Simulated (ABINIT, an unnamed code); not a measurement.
# BeTe (F-43m): G0W0 on several meshes in ABINIT, part 2 of 2

How does the mesh move the gap of BeTe (F-43m)?

ABINIT 10.8.3.22 (patched build); LDA and many-body steps on it, plane waves. Known limits of the many-body steps: not at the basis limit; exchange with frozen shells missing; no spin-orbit coupling; coarse k mesh.

So far. Step 4 (4×4×4): The gap on the mesh goes from 1.77 eV to 3.04 eV, a correction of +1.27 eV. Step 5 (Empty states on the mesh, 6×6×6 mesh, 42 bands): On this mesh the gap is 1.775 eV.

The database entry behind the starting cell differs from later determinations by our own check (an axis about 1.5 % short against later determinations), so it need not match the best structure at ambient conditions.

### 6. Screening, 6×6×6 mesh, 38 bands, screening to 114.3 eV

This step: RPA screening on LDA, plane waves, norm-conserving pseudopotentials.

File run.abi:

```
acell 3*1.0 Angstrom
rprim 
  0.000000000000 2.770000000000 2.770000000000
  2.770000000000 0.000000000000 2.770000000000
  2.770000000000 2.770000000000 -0.000000000000
ntypat 2
znucl 4 52
natom 2
typat 1 2
xred 
  0.000000000000 0.000000000000 0.000000000000
  0.250000000000 0.250000000000 0.250000000000
pp_dirpath "pseudos"
pseudos "Be.upf, Te.upf"
ecut 38
ngkpt 6 6 6
nshiftk 1
shiftk 0 0 0
kptopt 1
chksymbreak 0
istwfk *1
occopt 1
irdwfk 1
optdriver 3
nband 38
ecuteps 4.2
inclvkb 2
awtr 1
symchi 1
indata_prefix "in"
outdata_prefix "out"
tmpdata_prefix "tmp"
```

On the command line:

```bash
$ abinit run.abi > log
```

Numbers of over 12 decimals in the logs are rounded to 6 here.

The log of the run:

```text
.Version 10.8.3.22 of ABINIT. v10.8.2 released Aug 2026.

 Symmetries : space group F-4 3 m (#216); Bravais cF (face-center cubic)
[... echo of the input left out ...]
== DATASET  1 ==================================================================
-   mpi_nproc: 1, omp_nthreads: -1 (-1 if OMP is not activated)

--- !DatasetInfo
iteration_state: {dtset: 1, }
dimensions: {natom: 2, nkpt: 16, mband: 38, nsppol: 1, nspinor: 1, nspden: 1, mpw: 3250, }
cutoff_energies: {ecut:  38.0, pawecutdg:  -1.0, }
electrons: {nelect:   2.00000000E+01, charge:   0.00000000E+00, occopt:   1.00000000E+00, tsmear:   1.00000000E-02, }

 SCREENING: Calculation of the susceptibility and dielectric matrices

 Based on a program developped by R.W. Godby, V. Olevano, G. Onida, and L. Reining.
 Incorporated in ABINIT by V. Olevano, G.-M. Rignanese, and M. Torrent.
.Using double precision arithmetic ; gwpc =  8

[... cell and pseudopotentials left out ...]
--------------------------------------------------------------------------------

 ==== K-mesh for the wavefunctions ====
 Number of points in the irreducible wedge :    16
[... list of points left out ...]
 Together with 24 symmetry operations and time-reversal symmetry
 yields   216 points in the full Brillouin Zone.

 ==== Q-mesh for the screening function ====
 Number of points in the irreducible wedge :    16
[... list of points left out ...]
 Together with 24 symmetry operations and time-reversal symmetry
 yields   216 points in the full Brillouin Zone.

 setmesh: FFT mesh size selected  =    27x   27x   27
          total number of points  =        19683

 vcoul_init : cutoff-mode = AUXILIARY_FUNCTION
 q-points for optical limit:   1
     1)      0.000010    0.000020    0.000030

- screening: taking advantage of time-reversal symmetry
- Maximum band index for partially occupied states nbvw = 10
- Remaining bands to be divided among processors   nbcw = 28
- Number of bands treated by each node ~28

 Number of electrons calculated from density =   20.0000; Expected =   20.0000
 average of density, n =  0.069721
 r_s =    1.5072
 omega_plasma =   25.4705 [eV]

 calculating chi0 at frequencies [eV] :
  1    0.000000E+00    0.000000E+00
  2    0.000000E+00    2.547051E+01

--------------------------------------------------------------------------------
  q-point number  1        q = ( 0.000000, 0.000000, 0.000000) [r.l.u.]
--------------------------------------------------------------------------------
[... chi0 elements left out ...]
 For q-point:  0.000010 0.000020 0.000030
  dielectric constant =   7.5231
  dielectric constant without local fields =   8.6107

  Average fulfillment of the sum rule on Im[epsilon] for q-point    1 :     43.37  [%]
[... wings left out ...]
  q-point number  2        q = ( 0.166667, 0.000000, 0.000000) [r.l.u.]
--------------------------------------------------------------------------------
[... chi0 elements left out ...]
  Average fulfillment of the sum rule on Im[epsilon] for q-point    2 :     65.03  [%]

 [... 14 further q-points ...]
```

This step gave:

```yaml
eps_infinity_with_local_fields_on_this_mesh_along_the_program_s_q_direction: 7.523
the_same_without_local_fields: 8.611
plasma_frequency: 25.47 eV
plane_waves_in_the_screening_matrix: 113
```

### 7. 6×6×6

This step: G0W0 on LDA, plane waves, norm-conserving pseudopotentials.

run.abi, as its differences from that of step 6:

```diff
@@ -23,8 +23,17 @@
 irdwfk 1
-optdriver 3
+optdriver 4
 nband 38
+gwcalctyp 0
+ecutsigx 38
+symsigma 1
+nkptgw 2
+kptgw 
+  0.0000000000 0.0000000000 0.0000000000
+  0.5000000000 0.5000000000 0.0000000000
+bdgw 
+  8 13
+  9 12
 ecuteps 4.2
-inclvkb 2
-awtr 1
-symchi 1
+irdscr 1
+ppmodel 1
 indata_prefix "in"
```

On the command line:

```bash
$ abinit run.abi > log
```

The log of the run:

```text
.Version 10.8.3.22 of ABINIT. v10.8.2 released Aug 2026.

 Symmetries : space group F-4 3 m (#216); Bravais cF (face-center cubic)
[... echo of the input left out ...]
== DATASET  1 ==================================================================
-   mpi_nproc: 1, omp_nthreads: -1 (-1 if OMP is not activated)

--- !DatasetInfo
iteration_state: {dtset: 1, }
dimensions: {natom: 2, nkpt: 16, mband: 38, nsppol: 1, nspinor: 1, nspden: 1, mpw: 3250, }
cutoff_energies: {ecut:  38.0, pawecutdg:  -1.0, }
electrons: {nelect:   2.00000000E+01, charge:   0.00000000E+00, occopt:   1.00000000E+00, tsmear:   1.00000000E-02, }

 SIGMA: Calculation of the GW corrections

 Based on a program developped by R.W. Godby, V. Olevano, G. Onida, and L. Reining.
 Incorporated in ABINIT by V. Olevano, G.-M. Rignanese, and M. Torrent.
.Using double precision arithmetic ; gwpc =  8

[... cell and pseudopotentials left out ...]
--------------------------------------------------------------------------------

 ==== K-mesh for the wavefunctions ====
 Number of points in the irreducible wedge :    16
[... list of points left out ...]
 Together with 24 symmetry operations and time-reversal symmetry
 yields   216 points in the full Brillouin Zone.

 ==== Q-mesh for screening function ====
 Number of points in the irreducible wedge :    16
[... list of points left out ...]
 Together with 24 symmetry operations and time-reversal symmetry
 yields   216 points in the full Brillouin Zone.

 vcoul_init : cutoff-mode = AUXILIARY_FUNCTION
 q-points for optical limit:   1
     1)      0.000010    0.000020    0.000030
 setmesh: FFT mesh size selected  =    45x   45x   45
          total number of points  =        91125

 Number of electrons calculated from density =   20.0000; Expected =   20.0000
[...]
number of omega for Sigma on real axis              0
 max omega for Sigma on real axis  [eV]           0.00
 zcut for avoiding poles [eV]                     0.10

 EPSILON^-1 parameters (SCR file):
 dimension of the eps^-1 matrix on file            113
 dimension of the eps^-1 matrix used               113
 number of plane-waves for wavefunctions          3143
 number of bands                                    38
 number of q-points in IBZ                          16
 number of frequencies                               2
 number of real frequencies                          1
 number of imag frequencies                          1

 matrix elements of self-energy operator (all in [eV])

 Perturbative Calculation

--- !SelfEnergy_ee
iteration_state: {dtset: 1, }
kpoint     : [   0.000,    0.000,    0.000, ]
spin       : 1
KS_gap     :    3.600
QP_gap     :    5.182
Delta_QP_KS:    1.582
data: !SigmaeeData |
     Band     E0 <VxcDFT>   SigX SigC(E0)      Z dSigC/dE  Sig(E)    E-E0       E
        8   4.477 -12.918 -15.363   1.673   0.808  -0.238 -13.541  -0.623   3.854
        9   4.477 -12.918 -15.363   1.673   0.808  -0.238 -13.541  -0.623   3.854
       10   4.477 -12.918 -15.363   1.673   0.808  -0.238 -13.541  -0.623   3.854
[...]
--- !SelfEnergy_ee
iteration_state: {dtset: 1, }
kpoint     : [   0.500,    0.500,    0.000, ]
spin       : 1
KS_gap     :    4.592
QP_gap     :    5.976
Delta_QP_KS:    1.385
data: !SigmaeeData |
     Band     E0 <VxcDFT>   SigX SigC(E0)      Z dSigC/dE  Sig(E)    E-E0       E
[...]
11   6.252  -9.279  -5.108  -3.361   0.818  -0.223  -8.616   0.663   6.915
       12   7.107  -9.995  -5.605  -3.418   0.812  -0.231  -9.205   0.789   7.896

== END DATASET(S) ==============================================================
================================================================================

 -outvars: echo values of variables after computation  --------
           etotal      0.0000000000E+00
            nband          38
             nkpt          16
          spgroup         216
 [... the other variables as echoed above ...]

 Calculation completed.
```

Numbers from this step:

- G0W0 gap on the points computed: 3.061 eV
- starting gap on the mesh: 1.775 eV
- k of the valence top: 0, 0, 0
- k of the conduction bottom: 0.5, 0.5, 0
- Z at the valence top: 0.808
- Z at the conduction bottom: 0.818
- least direct G0W0 gap on the computed points: 5.182 eV

Against G0W0 in ABINIT (4×4×4 mesh, 38 bands, screening to 114.3 eV, Godby-Needs plasmon pole), the gap moves by +0.020 eV.

### 8. The runs together

```csv
run,mesh,bands,screening cutoff (eV),DFT gap (eV),gap on the mesh (eV),direct (eV),ε∞ used
4×4×4,4×4×4,38,114.3,1.775,3.041,5.169,9.26
6×6×6,6×6×6,38,114.3,1.775,3.061,5.182,7.52
```

### 9. Outcome

```
4×4×4        : 3.041 eV
6×6×6        : 3.061 eV
known limits : not at the basis limit; exchange with frozen shells missing; no spin-orbit coupling; coarse k mesh
```

**Reading.** 6×6×6: +0.020 eV against 4×4×4. Bands and cutoff are finite, so the gap is not at the basis limit. The miss can reach some tenths of an eV and take either sign; the mesh is an error of its own. In the G0W0 runs levels were corrected at 2 k points alone, so a gap called «on the mesh» is the least over those, and an edge elsewhere would be missed. The 4×4×4 mesh is coarse for this cell, which bears on the long-range parts of exchange and screening. The norm-conserving file of at least one element keeps a d shell over frozen s and p shells of the same row. Exchange with those shells is missing from the self-energy, an error of 0.3 to 0.9 eV in cases checked, whose sign depends on which edge lies on those atoms. The many-body steps are scalar-relativistic: spin-orbit coupling is not in them.

[Paths, hosts, dates, memory and timing lines, banners, echoed tables and standing remarks are left out of the program output.]

[Logs are printed without paths, hosts, clocks, repeated set-up lines and the standing remarks that a program may print on its own settings, such as how far it seeks lower states.]

[Runs of the session that timed out or met a known fault of the program may be left out.]

[Hosts, paths, dates, database ids (printed as entryN), source tags and the programs' standing remarks are cut or masked in the printed files.]

[G0W0 gaps are taken among the corrected bands and points alone; a level outside them can change the order at an edge.]

[Where the unnamed code stands beside ABINIT at settings called matched, ABINIT's density can come from a denser mesh and the files from another edition; pairs whose starting gaps differed by over 0.03 eV were left out, so agreement reads better than it is.]
